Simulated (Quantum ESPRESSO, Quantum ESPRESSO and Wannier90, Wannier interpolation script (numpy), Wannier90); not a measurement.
# Si2Ni: Hall response under strain

How sensitive is the Hall response of Si2Ni to the lattice?

Main program and level: Quantum ESPRESSO and Wannier90; PBE, plane waves, spinors with spin–orbit coupling; Wannier interpolation.

This is a report of a sequence of runs, with most program output left out.

### Step 1. Set-up

It takes space group Fm-3m (No. 225, cubic). The conventional cell has a = 5.406 Å, b = 5.406 Å, c = 5.406 Å, α = 90.00°, β = 90.00°, γ = 90.00°. Nearest to Si lie 4 Ni at 2.34 Å. Nearest to Ni lie 8 Si at 2.34 Å. Farther neighbours are not listed.

The cell is taken from the Crystallography Open Database. 

### Step 2. SCF on spinors, Quantum ESPRESSO

A spin Hall current needs spin–orbit coupling here, so the states are spinors from the start. The run fixes the density and the energy scale for the windows of the Wannier step.

File scf.in:

```
&control
  calculation = 'scf', prefix = 'w', outdir = './tmp', pseudo_dir = './pseudo'
/
&system
  ibrav = 0, nat = 3, ntyp = 2
  ecutwfc = 83
  occupations = 'smearing', smearing = 'fd', degauss = 0.003675
  nbnd = 45
  noncolin = .true., lspinorb = .true.
/
&electrons
  conv_thr = 1e-09, mixing_beta = 0.4, mixing_mode = 'plain', electron_maxstep = 100
/
CELL_PARAMETERS angstrom
 0.00000000 2.70300000 2.70300000
 2.70300000 0.00000000 2.70300000
 2.70300000 2.70300000 0.00000000
ATOMIC_SPECIES
 Si 1.0 Si.upf
 Ni 1.0 Ni.upf
ATOMIC_POSITIONS crystal
 Si 0.25000000 0.25000000 0.25000000
 Si 0.75000000 0.75000000 0.75000000
 Ni 0.00000000 0.00000000 0.00000000
K_POINTS automatic
 7 7 7 0 0 0
```

Launch:

```
$ OMP_NUM_THREADS=1 mpirun -n 8 pw.x -nk 8 -in scf.in > scf.out
```

Wall time 20 s (8 MPI ranks of Arm Neoverse V2, shared host); 2.6 min of CPU time.

This step gave:

```yaml
fermi_energy: 13.35 eV
```

The run, held to time reversal, converged; its Fermi energy lies at 13.35 eV on this program's zero.

### Step 3. States on the Wannier mesh

This interface needs every point of a uniform mesh, without symmetry, and many empty states for the outer window.

File nscf.in:

```
&control
  calculation = 'nscf', prefix = 'w', outdir = './tmp', pseudo_dir = './pseudo', verbosity = 'low'
/
&system
  ibrav = 0, nat = 3, ntyp = 2
  ecutwfc = 83
  occupations = 'smearing', smearing = 'fd', degauss = 0.003675
  nbnd = 78
  noncolin = .true., lspinorb = .true.
  nosym = .true., noinv = .true.
/
&electrons
  conv_thr = 1e-09, mixing_beta = 0.4, mixing_mode = 'plain', electron_maxstep = 100, diago_full_acc = .true.
/
CELL_PARAMETERS angstrom
 0.00000000 2.70300000 2.70300000
 2.70300000 0.00000000 2.70300000
 2.70300000 2.70300000 0.00000000
ATOMIC_SPECIES
 Si 1.0 Si.upf
 Ni 1.0 Ni.upf
ATOMIC_POSITIONS crystal
 Si 0.25000000 0.25000000 0.25000000
 Si 0.75000000 0.75000000 0.75000000
 Ni 0.00000000 0.00000000 0.00000000
K_POINTS crystal
125
 0.0000000000 0.0000000000 0.0000000000 0.00800000
 0.0000000000 0.0000000000 0.2000000000 0.00800000
 0.0000000000 0.0000000000 0.4000000000 0.00800000
 ... (the rest of the uniform mesh)
```

Launch:

```
$ OMP_NUM_THREADS=1 mpirun -n 8 pw.x -nk 8 -in nscf.in > nscf.out
```

It took 2.3 min on 8 MPI ranks; 18 min of CPU time.

### Step 4. The interface to Wannier90

Overlaps between neighbouring points give spreads and the position operator; the spin matrices serve the spin current.

File pw2wan.in:

```
&inputpp
  outdir = './tmp', prefix = 'w', seedname = 'w'
  write_mmn = .true., write_amn = .true., write_spn = .true., spn_formatted = .true.
/
```

Launch:

```
$ OMP_NUM_THREADS=1 mpirun -n 8 pw2wannier90.x -in pw2wan.in > pw2wannier90.out
```

The job ended after 33 s (8 MPI ranks).

### Step 5. Wannier90

The subspace is chosen for smoothness across the zone with the frozen states kept; with no localisation steps the functions are the projections of the trial orbitals on that subspace.

File w.win:

```
num_wann = 34
num_bands = 70
exclude_bands = 1-8
dis_win_max = 44.77
dis_froz_max = 16.35
dis_num_iter = 100
dis_conv_tol = 1e-7
dis_mix_ratio = 0.8
num_iter = 0
conv_tol = 1e-6
conv_window = 4
num_print_cycles = 50
guiding_centres = true
spinors = true
spn_formatted = true
write_u_matrices = true
begin projections
f=0.250000,0.250000,0.250000:s;p
f=0.750000,0.750000,0.750000:s;p
f=0.000000,0.000000,0.000000:s;p;d
end projections
begin unit_cell_cart
ang
 0.00000000 2.70300000 2.70300000
 2.70300000 0.00000000 2.70300000
 2.70300000 2.70300000 0.00000000
end unit_cell_cart
begin atoms_frac
Si 0.25000000 0.25000000 0.25000000
Si 0.75000000 0.75000000 0.75000000
Ni 0.00000000 0.00000000 0.00000000
end atoms_frac
mp_grid = 5 5 5
begin kpoints
 0.0000000000 0.0000000000 0.0000000000
 0.0000000000 0.0000000000 0.2000000000
 0.0000000000 0.0000000000 0.4000000000
 ... (the rest of the uniform mesh)
end kpoints
```

Launch:

```
$ OMP_NUM_THREADS=1 mpirun -n 8 wannier90.x w > wannier90.out
```

Wannier90's subspace iteration was stopped at its cap, which is common practice; the check of the interpolation is the first test of the model.

Read from the output:

```
gauge-invariant spread : 30.16 Å²
diagonal spread        : 0.03533 Å²
off-diagonal spread    : 25.57 Å²
total spread           : 55.76 Å²
```

Interpolated by postw90 (geninterp) along a path through the zone, the model misses the run's bands near the Fermi energy by 60 meV r.m.s. (175 meV at most).

### Step 6. Berry-phase sums

Now the model is summed over the zone. Several meshes show the convergence; the finer ones use the symmetry of the state to skip equivalent points.

A script takes Wannier90's subspace and gauge as they are, with no iterations of its own, and reads the exact spin matrices. Pairs of states closer than 0.02 eV are damped in the spin and orbital sums (the key broadening serves the optics alone). Meshes are rounded to multiples of the Wannier mesh, and the results are averaged over the point group, which imposes its zeros and equalities. The key l_leaves_out drops the listed p shells from the orbital operator. 

File berry.in:

```
seed = w
model = wannier90
reduce_mesh = true
fermi_energy = 13.35458
temperature = 300
threads = 8
electrons = 18
meshes = 30 30 30  65 65 65  100 100 100
outer_window = -0.67 44.77
frozen_window = -0.67 16.35
l_leaves_out = 6  # p shells of the metals
broadening = 0.05
```

Launch:

```
$ python berry.py berry.in
```

It took 26 s on 8 threads; peak memory 0.55 GiB.

The model misses the run's bands near the Fermi energy by more than 50 meV r.m.s. or 400 meV, so its sums are not taken as properties.

This step gave:

```
least singular value of the projections            : 0.2558
miss along the path near the Fermi energy, r.m.s.  : 0.0599 eV
miss along the path near the Fermi energy, largest : 0.1751 eV
```

### Step 7. The state with spin–orbit coupling, Quantum ESPRESSO

The cell is changed (axial strain -0.030, counted from the unstrained cell), and the chain is run anew.

The cell differs from the one that the last finished run ended in (a 3.823 → 3.796 Å, b 3.823 → 3.796 Å, c 3.823 → 3.881 Å, α 60.0 → 59.3°, β 60.0 → 59.3°, γ 60.0 → 61.5°).

scf.in: that of step 2 with these lines changed.

```diff
@@ -14,5 +14,5 @@
 CELL_PARAMETERS angstrom
- 0.00000000 2.70300000 2.70300000
- 2.70300000 0.00000000 2.70300000
- 2.70300000 2.70300000 0.00000000
+ 0.00000000 2.74448068 2.62191000
+ 2.74448068 0.00000000 2.62191000
+ 2.74448068 2.74448068 0.00000000
 ATOMIC_SPECIES
```

Launch:

```
$ OMP_NUM_THREADS=1 mpirun -n 8 pw.x -nk 8 -in scf.in > scf.out
```

Run time: 35 s. Hardware: 8 MPI ranks; 4.6 min of CPU time.

Read from the output:

```yaml
fermi_energy: 13.40 eV
```

The run, held to time reversal, converged; its Fermi energy lies at 13.40 eV on this program's zero.

### Step 8. Wannier90

Wannier90 is run for this member, with no localisation steps.

w.win: that of step 5 with these lines changed.

```diff
@@ -3,4 +3,4 @@
 exclude_bands = 1-8
-dis_win_max = 44.77
-dis_froz_max = 16.35
+dis_win_max = 44.95
+dis_froz_max = 16.4
 dis_num_iter = 100
@@ -23,5 +23,5 @@
 ang
- 0.00000000 2.70300000 2.70300000
- 2.70300000 0.00000000 2.70300000
- 2.70300000 2.70300000 0.00000000
+ 0.00000000 2.74448068 2.62191000
+ 2.74448068 0.00000000 2.62191000
+ 2.74448068 2.74448068 0.00000000
 end unit_cell_cart
```

Launch:

```
$ OMP_NUM_THREADS=1 mpirun -n 8 wannier90.x w > wannier90.out
```

Wannier90's subspace iteration was stopped at its cap, which is common practice; the check of the interpolation is the first test of the model.

Read from the output:

- gauge-invariant spread: 30.01 Å²
- diagonal spread: 0.03450 Å²
- off-diagonal spread: 25.79 Å²
- total spread: 55.83 Å²

Interpolated by postw90 (geninterp) along a path through the zone, the model misses the run's bands near the Fermi energy by 63 meV r.m.s. (219 meV at most).

### Step 9. Berry-phase sums

The same sums are made on Wannier90's model.

File berry.in:

```
seed = w
model = wannier90
reduce_mesh = true
fermi_energy = 13.39735
temperature = 300
threads = 8
electrons = 18
meshes = 25 25 25  55 55 55  80 80 80
outer_window = -0.68 44.95
frozen_window = -0.68 16.4
l_leaves_out = 6  # p shells of the metals
broadening = 0.05
```

Launch:

```
$ python berry.py berry.in
```

Run time: 29 s. Hardware: 8 threads; peak memory 0.6 GiB; 3.3 min of CPU time.

The model misses the run's bands near the Fermi energy by more than 50 meV r.m.s. or 400 meV, so its sums are not taken as properties.

Numbers from this step:

| Property | Result |
| --- | --- |
| least singular value of the projections | 0.2516 |
| miss along the path near the Fermi energy, r.m.s. | 0.0627 eV |
| miss along the path near the Fermi energy, largest | 0.2188 eV |

### Step 10. What came out

- comparison: none obtained

**Reading.** Fewer than two runs gave values that stand (unstrained: the model missed its limits, axial strain -0.030: the model missed its limits, axial strain -0.010: the model missed its limits, axial strain +0.020: the model missed its limits and axial strain +0.040: the model missed its limits), so the series gives no comparison.

[Logs and program files are shortened in this print: banners, set-up blocks, solver, clock and traceback lines can be left out without a mark of their own.]

[Logs are printed without paths, hosts, clocks, repeated set-up lines and the standing remarks that a program may print on its own settings, such as how far it seeks lower states.]

[Hosts, paths, dates, database ids (printed as entryN), source tags and the programs' standing remarks are cut or masked in the printed files.]

[Where a cell is said to come from a database of computed structures, the database is the Materials Project.]

[Lattice constants of own cells that a recipe calls measured were typed without a cited source.]

[This study's Quantum ESPRESSO runs used version 7.5.]
